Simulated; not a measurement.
**Cost against accuracy in the optics of Al**

Settings are changed, step by step, from a base run on Al.

Calculated with an electronic-structure code; DFT, PBE, plane-wave PAW, default files, scalar-relativistic, independent-particle optical response without local fields.

Most raw output is cut from this account.

## Step 1: Starting point

Symmetry: Fm-3m, No. 225, cubic system. Conventional cell: a = 4.050 Å, b = 4.050 Å, c = 4.050 Å, α = 90.00°, β = 90.00°, γ = 90.00°. Nearest to Al lie 12 Al at 2.86 Å.

Coordinates:

```cif
data_structure
_symmetry_space_group_name_H-M 'Fm-3m'
_symmetry_Int_Tables_number 225
_cell_length_a 4.0496
_cell_length_b 4.0496
_cell_length_c 4.0496
_cell_angle_alpha 90.000
_cell_angle_beta 90.000
_cell_angle_gamma 90.000
_cell_volume 66.41
loop_
_atom_site_label
_atom_site_type_symbol
_atom_site_symmetry_multiplicity
_atom_site_Wyckoff_symbol
_atom_site_fract_x
_atom_site_fract_y
_atom_site_fract_z
_atom_site_occupancy
Al1 Al 4 a 0.00000 0.00000 0.00000 1
```

## Step 2: Spectrum

The spectrum is a sum over vertical transitions between filled and empty bands at the fixed density, so many empty bands are needed.

Contents of input.yaml:

```yaml
crystal:
  lattice:
    - [0.0, 2.024805, 2.024805]
    - [2.024805, 0.0, 2.024805]
    - [2.024805, 2.024805, 0.0]
  atoms:
    - { symbol: Al, position: [0.0, 0.0, 0.0] }
kpoints:
  mp_grid: { grid: [12, 12, 12] }
scf:
  occupations: { method: fermi_dirac, width: 0.05 }
hamiltonian:
  xc: pbe
  pseudopotentials: { kind: paw }
output:
  optics:
    e_range: [0, 20]
    de: 0.05
    sigma: 0.1
    drude_damping: 0.1
    nscf_kmesh: { grid: [14, 14, 14] }
    bands: { spectra_wanted_up_to: 20 }
```

The run is started by

```
dft run input.yaml --threads 4 --pin off --max-ram 8192MiB --backend cpu --events-out ev --progress --plain --runs-dir out
```

The job ended after 4.3 s (4 threads of Intel Xeon Platinum 8375C at 2.90GHz (Ice Lake), shared host; peak memory 0.66 GiB; 15 s of CPU time).

Numbers from this step:

| Quantity | Value |
| --- | --- |
| main peak of the optical conductivity above 1 eV, first axis | 1.497 eV |
| centre of weight of the strongest loss peak in the window | 15.21 eV |
| Drude plasma energy, first axis | 12.46 eV |
| bands summed | 12 |
| spectra valid up to | 30.15 eV |
| program's estimate of the k-sum error in Im epsilon | 1.2 % |
| electrons in the f-sum | 2.829 |

The Im ε, any direction has structure finer than the step of the table below, so its rows give means over 0.5 eV, whole bins alone (the curve runs from 0.3 to 20 eV). Peaks (eV: height): 1.50: 81.3.

The Im ε, any direction by photon energy; means over each step:

photon energy (eV), Im ε, any direction and a bar:
```
      1.0         30 #################
      1.5         52 ##############################
      2.0         21 ############
      2.5          9 #####
      3.0          5 ###
      3.5          3 ##
      4.0          2 #
      4.5          1 #
      5.0          1 #
      5.5          1 
      6.0          1 
      6.5          0 
      7.0          0 
      7.5          0 
      8.0          0 
      8.5          0 
      9.0          0 
      9.5          0 
     10.0          0 
     10.5          0 
     11.0          0 
     11.5          0 
     12.0          0
```

## Step 3: Functional LDA

The cell stays as it is, so only the potential changes with the functional.

This step: DFT, LDA, plane-wave PAW, default files, scalar-relativistic, independent-particle optical response without local fields.

input.yaml: that of step 2 with these lines changed.

```diff
@@ -12,3 +12,3 @@
 hamiltonian:
-  xc: pbe
+  xc: lda
   pseudopotentials: { kind: paw }
```

It took 4.3 s on 4 threads; peak memory 0.65 GiB; 16 s of CPU time.

This step gave:

```
main peak of the optical conductivity above 1 eV, first axis : 1.445 eV
centre of weight of the strongest loss peak in the window    : 15.16 eV
Drude plasma energy, first axis                              : 12.60 eV
spectra valid up to                                          : 30.11 eV
program's estimate of the k-sum error in Im epsilon          : 1.4 %
electrons in the f-sum                                       : 2.817
```

The Im ε has structure finer than the step of the table below, so its rows give means over 1 eV, whole bins alone (the curve runs from 0.3 to 20 eV). Peaks (eV: height): base run 1.5: 81.3; functional LDA 1.4: 85.1.

The runs together. Im ε against photon energy; means over each step:

| photon energy (eV) | base run | functional LDA |
| --- | --- | --- |
| 1 | 57.0 | 54.1 |
| 2 | 27.1 | 24.0 |
| 3 | 5.25 | 4.80 |
| 4 | 2.01 | 1.85 |
| 5 | 0.951 | 0.874 |
| 6 | 0.515 | 0.473 |
| 7 | 0.302 | 0.277 |
| 8 | 0.187 | 0.172 |
| 9 | 0.128 | 0.118 |
| 10 | 0.0925 | 0.0856 |
| 11 | 0.0701 | 0.0650 |
| 12 | 0.0547 | 0.0508 |

The conductivity's main peak above 1 eV goes from 1.50 to 1.45 eV, the Drude plasma energy along the first axis goes from 12.5 to 12.6 eV and the centre of weight of the strongest loss peak stays at 15.2 eV, at about the same cost.

## Step 4: Functional r2SCAN

r2SCAN is a meta-GGA; through the kinetic-energy density it tends to open gaps somewhat over a GGA.

This step: DFT, r2SCAN, plane-wave PAW, default files, scalar-relativistic, independent-particle optical response without local fields.

input.yaml: that of step 3 with these lines changed.

```diff
@@ -12,3 +12,3 @@
 hamiltonian:
-  xc: lda
+  xc: r2scan
   pseudopotentials: { kind: paw }
```

Run time: 5.4 s. Hardware: 4 threads; peak memory 0.7 GiB.

Numbers from this step:

| Item | Value |
| --- | --- |
| main peak of the optical conductivity above 1 eV, first axis | 1.733 eV |
| centre of weight of the strongest loss peak in the window | 15.74 eV |
| Drude plasma energy, first axis | 12.39 eV |
| spectra valid up to | 32.08 eV |
| program's estimate of the k-sum error in Im epsilon | 0.92 % |
| electrons in the f-sum | 3.024 |

The Im ε has structure finer than the step of the table below, so its rows give means over 1 eV, whole bins alone (the curve runs from 0.3 to 20 eV). Peaks (eV: height): base run 1.5: 81.3; functional r2SCAN 1.7: 69.4.

The runs together. The Im ε by photon energy; means over each step:

| photon energy (eV) | base run | functional r2SCAN |
| --- | --- | --- |
| 1 | 57.0 | 65.0 |
| 2 | 27.1 | 33.1 |
| 3 | 5.25 | 7.52 |
| 4 | 2.01 | 2.80 |
| 5 | 0.951 | 1.34 |
| 6 | 0.515 | 0.724 |
| 7 | 0.302 | 0.435 |
| 8 | 0.187 | 0.266 |
| 9 | 0.128 | 0.180 |
| 10 | 0.0925 | 0.127 |
| 11 | 0.0701 | 0.0955 |
| 12 | 0.0547 | 0.0740 |
| 13 | 0.0436 | 0.0587 |
| 14 | 0.0360 | 0.0478 |

The conductivity's main peak above 1 eV goes from 1.50 to 1.73 eV, the Drude plasma energy along the first axis goes from 12.5 to 12.4 eV and the centre of weight of the strongest loss peak goes from 15.2 to 15.7 eV, at 1.3 times the base run's time.

## Step 5: The ladder

Times are for 4 threads of Intel Xeon Platinum 8375C at 2.90GHz (Ice Lake), shared host. The runs compared:

| no. | run | main peak of the optical conductivity above 1 eV, first axis (eV) | Drude plasma energy, first axis (eV) | centre of weight of the strongest loss peak in the window (eV) | time | memory (GiB) |
| --- | --- | --- | --- | --- | --- | --- |
| 1 | spectrum | 1.497 | 12.46 | 15.21 | 4.3 s | 0.66 |
| 2 | functional LDA | 1.445 | 12.60 | 15.16 | 4.3 s | 0.65 |
| 3 | functional r2SCAN | 1.733 | 12.39 | 15.74 | 5.4 s | 0.7 |

## Step 6: Results

| Quantity | Value |
| --- | --- |
| main peak of the optical conductivity above 1 eV, first axis | 1.50 eV |
| Drude plasma energy, first axis | 12.5 eV |
| centre of weight of the strongest loss peak in the window, first axis | 15.2 eV |

**Reading.** The Drude plasma energy along the first axis moves most in “functional LDA” (+1 %). It changes by under 1 % in “functional r2SCAN”. Along x the bare Drude plasma energy is 12.5 eV; Re ε first rises through zero at 15.20 eV, higher, since interband strength adds to the carriers'. In the base run ε includes the program's bounded estimate of what the bands above those summed add. The carriers' damping of 0.1 eV is typed, not computed; at 0.8 eV the carriers give 63 % of Im ε along the first axis; the rest comes from the sum over bands, which at low energy also holds close bands and the noise of the mesh. The Fermi-Dirac width of 0.05 eV acts as an electron temperature of 580 K in the carriers' term.

[Logs are printed without paths, hosts, clocks, repeated set-up lines and the standing remarks that a program may print on its own settings, such as how far it seeks lower states.]

[Hosts, paths, dates, database ids (printed as entryN), source tags and the programs' standing remarks are cut or masked in the printed files.]
